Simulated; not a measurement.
# GaS (P6_3/mmc): G0W0 under other settings

Aim: change settings of a G0W0 run on GaS (P6_3/mmc) and see what moves.

Program: an electronic-structure code. Level of theory: G0W0 on PBE, plane waves, PAW. Results are calculated unless marked as measured.

### Step 1. Starting point

It takes space group P6_3/mmc (No. 194, hexagonal). Conventional cell: a = 3.585 Å, b = 3.585 Å, c = 15.500 Å, α = 90.00°, β = 90.00°, γ = 120.00°. Ga has 3 S at 2.34 Å and 1 Ga at 2.48 Å nearest. S has 3 Ga at 2.34 Å nearest. Farther neighbours and most contacts between anions are not listed.

The cell and positions come from the Crystallography Open Database and are kept as given unless a step says otherwise. The default PAW set here is soft_2. Its files were made with PBE.

### Step 2. The base run: 6×6×2 mesh, 210 empty bands, screening to 66 eV

Now the one-shot GW correction: screening in the RPA, then the self-energy of the levels asked for.

input.yaml

```yaml
crystal:
  lattice:
    - [3.585, 0.0, 0.0]
    - [-1.7925, 3.1047010726, 0.0]
    - [0.0, 0.0, 15.5]
  atoms:
    - { symbol: Ga, position: [0.3333333333, 0.6666666667, 0.17] }
    - { symbol: Ga, position: [0.6666666667, 0.3333333333, 0.67] }
    - { symbol: Ga, position: [0.3333333333, 0.6666666667, 0.33] }
    - { symbol: Ga, position: [0.6666666667, 0.3333333333, 0.83] }
    - { symbol: S, position: [0.3333333333, 0.6666666667, 0.6] }
    - { symbol: S, position: [0.6666666667, 0.3333333333, 0.1] }
    - { symbol: S, position: [0.3333333333, 0.6666666667, 0.9] }
    - { symbol: S, position: [0.6666666667, 0.3333333333, 0.4] }
kpoints:
  mp_grid: { grid: [6, 6, 2] }
hamiltonian:
  xc: pbe
scf:
  occupations: { method: fixed }
gw:
  n_empty_bands: 210
  ecut_chi: 66
  qp_bands: [v2, c2]
  qp_kpoints: band_edges
  screening: { model: contour_deformation }
```

On the command line:

```bash
$ dft run input.yaml --threads 3 --pin off --max-ram 64512MiB --backend cuda --events-out ev --progress --plain --runs-dir out --devices 1 --max-vram 24GiB  # rebuilt from the run's record
```

Numbers of over 12 decimals in the logs are rounded to 6 here.

The program printed:

```text
GPUs: using 1 of 1 available (devices: 1).
Engine: dft, x86_64-unknown-linux-gnu
Pseudopotentials: kind: paw
Pseudopotential: Ga, paw, valence charge 13, recommended cutoff 420 eV (normal), Ga.paw
Pseudopotential: S, paw, valence charge 6, recommended cutoff 420 eV (normal), S.paw
Functional definition: PBE
  parameter kappa = 0.804
  parameter beta = 0.066725
  exchange = pbe_x(kappa = kappa, mu = beta*pi^2/3)
  correlation = pbe_c(beta = beta)
device memory: the entry about to start is reckoned to put 2.5 GiB on a device that reports 69.2 GiB free (of which the cap on the GPU budget leaves the run 24.0 GiB)
GPU FFT provider: cuFFT
GPU libraries: cuBLAS 13.8.2, cuFFT 12.4.0, cuSOLVER 12.3.4
Crystal: 8 atoms, lattice volume = 172.520 Å³
Basis set: ecut = 420 eV, 3333 PW (Γ)
Bands: 46, of which v1, the nominal top of the filled ones, is band 38 counted from 1 (37 counted from 0)
Symmetry: 24 space group operations
Space group: P63/mmc (ITA 194), of the structure as read, at distance tolerance 5.6e-5 Å
k-points: 14 of 72
Non-local potential: Ga, projectors of the file, l = 0: 2, l = 1: 2, l = 2: 3, l = 3: 1
Non-local potential: S, projectors of the file, l = 0: 2, l = 1: 2, l = 2: 2
PAW form: soft (Blöchl's): semilocal exchange-correlation on the pseudo side does not see the compensation charge
PAW one-centre angular grid: Ga, 590 points (default); XC on 64 Gauss nodes
PAW one-centre angular grid: S, 110 points (default); XC on 64 Gauss nodes
Initial density: superposition of atomic densities (neutral atoms: chi_scale 0, normalization atom), corrected by the library's trained network
Initial wavefunctions: pseudopotential atomic-orbital guess
GPU buffer pool allocated for 62208 grid points (all kernels)
GPU transforms: local potential and band sums: pruned to the plane-wave sphere, on 24×24×108
Functional: x = pbe(κ = 0.804, μ = 0.219515), c = pbe(β = 0.066725)
SCF iter   1: F=—  HF=-18745.454838 eV  |F-HF|=—  |Δ(HF+E_count)|=         —  Δρ=1.20e-3  dr2=2.10e-3  ethr=1.77e-3  ⟨swp⟩=4.6  Hψ=2102  notcnv=0  defer=70
preconditioner: auto → Resta (q_TF=auto, 2.380 Å⁻¹)  ε∞=4.0  [insulator: Δε(μ)=1.568 eV  Ē_g=14.161 eV  n_scr=52 (ndim 8)  ℏωp=24.6 eV  f_vac=0.035  ε∞_Penn≈4.0]
SCF iter   2: F=—  HF=-18745.454815 eV  |F-HF|=—  |Δ(HF+E_count)|=   2.31e-5  Δρ=6.25e-4  dr2=4.76e-4  ethr=2.76e-6  ⟨swp⟩=2.1  Hψ=1317  notcnv=0  defer=84
SCF iter   3: F=—  HF=-18745.455231 eV  |F-HF|=—  |Δ(HF+E_count)|=   4.16e-4  Δρ=2.02e-4  dr2=4.98e-5  ethr=6.26e-7  ⟨swp⟩=2.0  Hψ=1149  notcnv=0  defer=84
SCF iter   4: F=—  HF=-18745.455239 eV  |F-HF|=—  |Δ(HF+E_count)|=   7.54e-6  Δρ=7.14e-5  dr2=6.83e-6  ethr=6.55e-8  ⟨swp⟩=2.0  Hψ=1123  notcnv=0  defer=56
[...]
E_xc         = -663.677793
  E_vxc        = -580.207162  (∫ρ·V_xc dr)
  E_paw        = -10358.867469  (= ΣΔE_a)
  E_vpaw       = -1668.509958  (= ΣTr[D̂ρ^β])
  E_aug_tail   = -0.000440  (compensation charges beyond the density's cutoff)
  E_ewald      = -5045.772784
  E_smearing   = -0.000000  (= −TS)
  E_closure    = -0.000000  (closes the sum)
  Σ components = -18745.455248   (vs F -18745.455248, Δ=0.00e0)
--- Band table (eV; the first three rows and the last of 14) ---
  k-point 0: bands = [... 34 lower, 4.9021, 4.9269, 4.9269, 6.3522, 7.9957, 8.6947, 9.1915, 9.4005, ... 4 higher]
  k-point 1: bands = [... 34 lower, 4.8968, 4.8968, 5.6258, 5.6258, 8.4362, 8.4362, 9.2779, 9.2779, ... 4 higher]
  k-point 2: bands = [... 34 lower, 4.4525, 4.5880, 5.2769, 6.1373, 9.0819, 9.3544, 9.4471, 9.7249, ... 4 higher]
  k-point 13: bands = [... 34 lower, 3.8033, 3.8033, 4.5171, 4.5171, 8.3517, 8.3517, 9.4114, 9.4114, ... 4 higher]
--- G₀W₀: contour deformation, 6 samples at zero and on the imaginary axis and 1 off it, 72 q-points, 210 empty bands' worth ---
  eigenvalues of the whole cell's RPA ε∞ on this k-mesh (on a slab, of 1 + 4πα/V) = 5.3298, 6.8581, 6.8581; static W/v taken at q = 0 is 0.149743
  bands read: the sum over 248 bands ends inside a degenerate multiplet in 1 slot, whose members it reads at an even weight; the widest, k=0: bands 248 to 249 (counted from 1) at 1/2 each
  gw.qp_kpoints: band_edges: 11 of 14 stored k-points solved, in 1 pass; an edge of the gap read off the rows below is read off those points alone
    valence top: of the k-points left out ik 9 came nearest to being solved in a further pass, in band 37 (counted from 1, as in the quasiparticle table): it holds the edge there only if its correction is more favourable than any solved in that band by at least 0.833 eV; those differ by 0.204 eV
    conduction bottom: of the k-points left out ik 10 came nearest to being solved in a further pass, in band 39 (counted from 1, as in the quasiparticle table): it holds the edge there only if its correction is more favourable than any solved in that band by at least 0.667 eV; those differ by 0.604 eV
    ik  band        ε_KS         Σx   Σc(E_QP)       V_xc       Z   E_QP_lin       E_QP  E_QP is
     0    37      4.9269   -19.2720     2.3010   -16.6147  0.7618     4.5690     4.5707  root
     0    38      6.3522   -17.5461     1.6778   -15.5215  0.7686     6.0042     6.0054  root
     0    39      7.9957   -10.4477    -3.5630   -14.7564  0.7919     8.7469     8.7413  root
     0    40      8.6947   -10.5467    -3.7399   -15.0891  0.7828     9.5052     9.4971  root
     1    37      5.6258   -16.7470     1.7056   -14.6354  0.7666     5.2177     5.2198  root
     1    38      5.6258   -16.7470     1.7056   -14.6354  0.7666     5.2177     5.2198  root
     1    39      8.4362   -10.8221    -3.5588   -15.1455  0.7854     9.2074     9.2009  root
     1    40      8.4362   -10.8221    -3.5588   -15.1455  0.7854     9.2074     9.2009  root
[...]
13    37      4.5171   -16.6499     2.0542   -14.0947  0.7621     4.0122     4.0161  root
    13    38      4.5171   -16.6499     2.0542   -14.0947  0.7621     4.0122     4.0161  root
    13    39      8.3517    -7.2154    -3.4280   -10.9147  0.7932     8.6238     8.6230  root
    13    40      8.3517    -7.2154    -3.4280   -10.9147  0.7932     8.6238     8.6230  root
[key lines of the parts left out:]
SCF converged after 6 iterations
Free energy (F): -18745.455248 eV
Fermi energy:    6.352174 eV
```

Run time: 16 s. Hardware: 1 × NVIDIA H100 80GB HBM3 (shared by 3 runs) with 3 threads of AMD EPYC 7R13 (Zen 3), shared host; peak memory 1.4 GiB.

The column dr2 measures how far the density is from self-consistency, as an energy; F and HF (Harris–Foulkes) agree once it is small.

This step gave:

```yaml
bands_summed: 248
rpa_eps_infinity_on_this_mesh_eigenvalues: 5.330, 6.858, 6.858
plane_waves_in_the_screening_matrix: 219
q_points_in_the_mesh: 72
g0w0_gap_on_the_mesh: 2.243 eV
k_of_the_valence_top: 0, 0, 0
k_of_the_conduction_bottom: 0, -0.5, 0
starting_gap_on_the_mesh: 1.576 eV
z_at_the_valence_top: 0.7686
z_at_the_conduction_bottom: 0.7955
least_direct_g0w0_gap_on_the_computed_points: 2.736 eV
```

The gap on the mesh goes from 1.58 eV to 2.24 eV, a correction of +0.67 eV. Between the two edge states, bare exchange in place of the xc potential would open the gap by 5.72 eV, and correlation takes back 5.06 eV.

### Step 3. Variant: guard bands

Edit input.yaml of step 2 so:

```diff
@@ -21,4 +21,4 @@
 gw:
-  n_empty_bands: 210
-  ecut_chi: 66
+  n_empty_bands: 280
+  ecut_chi: 80
   qp_bands: [v2, c2]
@@ -26 +26,2 @@
   screening: { model: contour_deformation }
+  n_guard_bands: 0
```

The program printed:

```text
GPUs: using 1 of 1 available (devices: 1).
[...]
GPU FFT provider: cuFFT
GPU libraries: cuBLAS 13.8.2, cuFFT 12.4.0, cuSOLVER 12.3.4
Crystal: 8 atoms, lattice volume = 172.520 Å³
Basis set: ecut = 420 eV, 3333 PW (Γ)
Bands: 46, of which v1, the nominal top of the filled ones, is band 38 counted from 1 (37 counted from 0)
[... 1 set-up line as in the run before ...]
[...]
k-points: 14 of 72
[...]
GPU buffer pool allocated for 62208 grid points (all kernels)
[...]
SCF iter   1: F=—  HF=-18745.454838 eV  |F-HF|=—  |Δ(HF+E_count)|=         —  Δρ=1.20e-3  dr2=2.10e-3  ethr=1.77e-3  ⟨swp⟩=4.6  Hψ=2102  notcnv=0  defer=70
[...]
SCF iter   6: F=-18745.455248 eV  HF=-18745.455248 eV  |F-HF|=1.19e-7  |Δ(HF+E_count)|=   1.83e-6  Δρ=6.23e-6  dr2=8.73e-8  ethr=1.32e-10  ⟨swp⟩=7.9  Hψ=2454  notcnv=0
SCF 1 converged in 6 iterations: F = -18745.455248 eV  dr2 = 8.73e-8
[...]
NSCF: frozen V_eff on 14 k-points
[...]
G₀W₀ screening: q 1/14
[... further progress lines ...]
SCF converged after 6 iterations
Free energy (F): -18745.455248 eV
[...]
Internal energy: -18745.455248 eV  (E = F + TS)
E sigma→0 (E₀):  -18745.455248 eV
Fermi energy:    6.352174 eV
[...]
--- Band table (eV; the first three rows and the last of 14) ---
  k-point 0: bands = [... 34 lower, 4.9021, 4.9269, 4.9269, 6.3522, 7.9957, 8.6947, 9.1915, 9.4005, ... 4 higher]
  k-point 1: bands = [... 34 lower, 4.8968, 4.8968, 5.6258, 5.6258, 8.4362, 8.4362, 9.2779, 9.2779, ... 4 higher]
  k-point 2: bands = [... 34 lower, 4.4525, 4.5880, 5.2769, 6.1373, 9.0819, 9.3544, 9.4471, 9.7249, ... 4 higher]
  k-point 13: bands = [... 34 lower, 3.8033, 3.8033, 4.5171, 4.5171, 8.3517, 8.3517, 9.4114, 9.4114, ... 4 higher]
[...]
0    37      4.9269   -19.2720     2.1992   -16.6147  0.7599     4.4660     4.4688  root
     0    38      6.3522   -17.5461     1.5746   -15.5215  0.7670     5.9001     5.9022  root
     0    39      7.9957   -10.4477    -3.6656   -14.7564  0.7908     8.6427     8.6387  root
     0    40      8.6947   -10.5467    -3.8458   -15.0891  0.7816     9.3971     9.3912  root
     1    37      5.6258   -16.7470     1.6139   -14.6354  0.7653     5.1249     5.1281  root
     1    38      5.6258   -16.7470     1.6139   -14.6354  0.7653     5.1249     5.1281  root
     1    39      8.4362   -10.8221    -3.6655   -15.1455  0.7841     9.0989     9.0942  root
     1    40      8.4362   -10.8221    -3.6655   -15.1455  0.7841     9.0989     9.0942  root
[...]
13    37      4.5171   -16.6499     1.9610   -14.0947  0.7612     3.9174     3.9229  root
    13    38      4.5171   -16.6499     1.9610   -14.0947  0.7612     3.9174     3.9229  root
    13    39      8.3517    -7.2154    -3.4779   -10.9147  0.7928     8.5736     8.5731  root
    13    40      8.3517    -7.2154    -3.4779   -10.9147  0.7928     8.5736     8.5731  root
```

Elapsed: 30 s, on 1 × NVIDIA H100 80GB HBM3 (shared by 3 runs) with 3 threads; peak memory 1.6 GiB; 50 s of CPU time.

The G0W0 gap on the mesh is 2.290 eV.

Against the base:

| setting | base | variant |
| --- | --- | --- |
| empty bands | 210 | 280 |
| screening cutoff (eV) | 66 | 80 |
| n guard bands | - | 0 |

| quantity | variant | base |
| --- | --- | --- |
| starting gap on the mesh | 1.576 | 1.576 |
| G0W0 gap on the mesh | 2.290 | 2.243 |
| least direct G0W0 gap on the computed points | 2.737 | 2.736 |
| Z at the valence top | 0.767 | 0.769 |
| Z at the conduction bottom | 0.795 | 0.795 |

### Step 4. Variant: norm-conserving files, smooth pair densities

This step: G0W0 on PBE, plane waves, norm-conserving pseudopotentials.

Edit input.yaml of step 3 so:

```diff
@@ -18,2 +18,3 @@
   xc: pbe
+  pseudopotentials: { kind: nc }
 scf:
@@ -26,2 +27,2 @@
   screening: { model: contour_deformation }
-  n_guard_bands: 0
+  pair_densities: pseudo
```

The program printed:

```text
GPUs: using 1 of 1 available (devices: 1).
[...]
GPU FFT provider: cuFFT
GPU libraries: cuBLAS 13.8.2, cuFFT 12.4.0, cuSOLVER 12.3.4
Crystal: 8 atoms, lattice volume = 172.520 Å³
Basis set: ecut = 1088.45545 eV, 14087 PW (Γ)
Bands: 46, of which v1, the nominal top of the filled ones, is band 38 counted from 1 (37 counted from 0)
[... 1 set-up line as in the run before ...]
[...]
k-points: 14 of 72
[...]
GPU buffer pool allocated for 288000 grid points (all kernels)
[...]
SCF iter   1: F=—  HF=-9528.697606 eV  |F-HF|=—  |Δ(HF+E_count)|=         —  Δρ=4.19e-2  dr2=1.10e1  ethr=3.10e-3  ⟨swp⟩=5.5  Hψ=2466  notcnv=0  defer=69
[...]
SCF iter   9: F=-9526.517397 eV  HF=-9526.517397 eV  |F-HF|=4.59e-9  |Δ(HF+E_count)|=   2.33e-7  Δρ=1.91e-6  dr2=6.29e-9  ethr=1.32e-10  ⟨swp⟩=13.3  Hψ=2849  notcnv=0
SCF 1 converged in 9 iterations: F = -9526.517397 eV  dr2 = 6.29e-9
[...]
G₀W₀ screening: q 1/14
[... further progress lines ...]
SCF converged after 9 iterations
Free energy (F): -9526.517397 eV
[...]
Internal energy: -9526.517397 eV  (E = F + TS)
E sigma→0 (E₀):  -9526.517397 eV
Fermi energy:    6.860554 eV
[...]
--- Band table (eV; the first three rows and the last of 14) ---
  k-point 0: bands = [... 34 lower, 5.4128, 5.4428, 5.4428, 6.8606, 8.5106, 9.2110, 9.7086, 9.9157, ... 4 higher]
  k-point 1: bands = [... 34 lower, 5.4128, 5.4128, 6.1356, 6.1356, 8.9513, 8.9513, 9.7941, 9.7941, ... 4 higher]
  k-point 2: bands = [... 34 lower, 4.9692, 5.1049, 5.7864, 6.6457, 9.5966, 9.8695, 9.9630, 10.2407, ... 4 higher]
  k-point 13: bands = [... 34 lower, 4.3169, 4.3169, 5.0272, 5.0272, 8.8630, 8.8630, 9.9276, 9.9276, ... 4 higher]
[...]
0    37      5.4428   -16.6169     2.1616   -13.9571  0.7596     4.9412     4.9446  root
     0    38      6.8606   -15.3078     1.5951   -13.1257  0.7667     6.2699     6.2735  root
     0    39      8.5106    -8.2847    -3.7147   -12.2560  0.7899     8.7677     8.7671  root
     0    40      9.2110    -8.4435    -3.8764   -12.6651  0.7809     9.5575     9.5562  root
     1    37      6.1356   -14.6989     1.6270   -12.4446  0.7651     5.5030     5.5083  root
     1    38      6.1356   -14.6989     1.6270   -12.4446  0.7651     5.5030     5.5083  root
     1    39      8.9513    -8.6400    -3.7019   -12.6345  0.7833     9.2447     9.2438  root
     1    40      8.9513    -8.6400    -3.7019   -12.6345  0.7833     9.2447     9.2438  root
[...]
13    37      5.0272   -15.2462     2.1264   -12.2627  0.7610     4.1582     4.1701  root
    13    38      5.0272   -15.2462     2.1264   -12.2627  0.7610     4.1582     4.1701  root
    13    39      8.8630    -5.8893    -3.4775    -9.6162  0.7939     9.1130     9.1123  root
    13    40      8.8630    -5.8893    -3.4775    -9.6162  0.7939     9.1130     9.1123  root
```

Elapsed: 44 s, on 1 × NVIDIA H100 80GB HBM3 (shared by 3 runs) with 3 threads; peak memory 2.5 GiB.

The G0W0 gap on the mesh is 2.451 eV.

Against the base:

| setting | base | variant |
| --- | --- | --- |
| files | default PAW | norm-conserving |
| empty bands | 210 | 280 |
| screening cutoff (eV) | 66 | 80 |
| pair densities | - | pseudo |

| quantity | variant | base |
| --- | --- | --- |
| starting gap on the mesh | 1.582 | 1.576 |
| G0W0 gap on the mesh | 2.451 | 2.243 |
| least direct G0W0 gap on the computed points | 2.494 | 2.736 |
| Z at the valence top | 0.767 | 0.769 |
| Z at the conduction bottom | 0.796 | 0.795 |

### Step 5. Summary of results

```
base                                         : 2.24 eV, 16 s
guard bands                                  : 2.29 eV, 30 s
norm-conserving files, smooth pair densities : 2.45 eV, 44 s
```

Guard bands: the gap moves by +0.05 eV. The variant differs from the base in empty bands, screening cutoff and n guard bands together, so the change can't be laid to one of them. Norm-conserving files, smooth pair densities: the gap moves by +0.21 eV and the time by a factor of 2.8 (the plane-wave cutoff goes from 420 to 1088.46 eV). The variant differs from the base in files, empty bands, screening cutoff and pair densities together, so the change can't be laid to one of them. All runs here use a coarse mesh and modest cutoffs; they test settings and are not final values. The many-body steps are scalar-relativistic: spin-orbit coupling is not in them.

[Paths, hosts, dates, memory and timing lines, banners, echoed tables and standing remarks are left out of the program output.]

[Logs are printed without paths, hosts, clocks, repeated set-up lines and the standing remarks that a program may print on its own settings, such as how far it seeks lower states.]

[Runs of the session that timed out or met a known fault of the program may be left out.]

[Cells called generated may have been cut or substituted from an entry of the Crystallography Open Database or the Materials Project.]

[Hosts, paths, dates, database ids (printed as entryN), source tags and the programs' standing remarks are cut or masked in the printed files.]
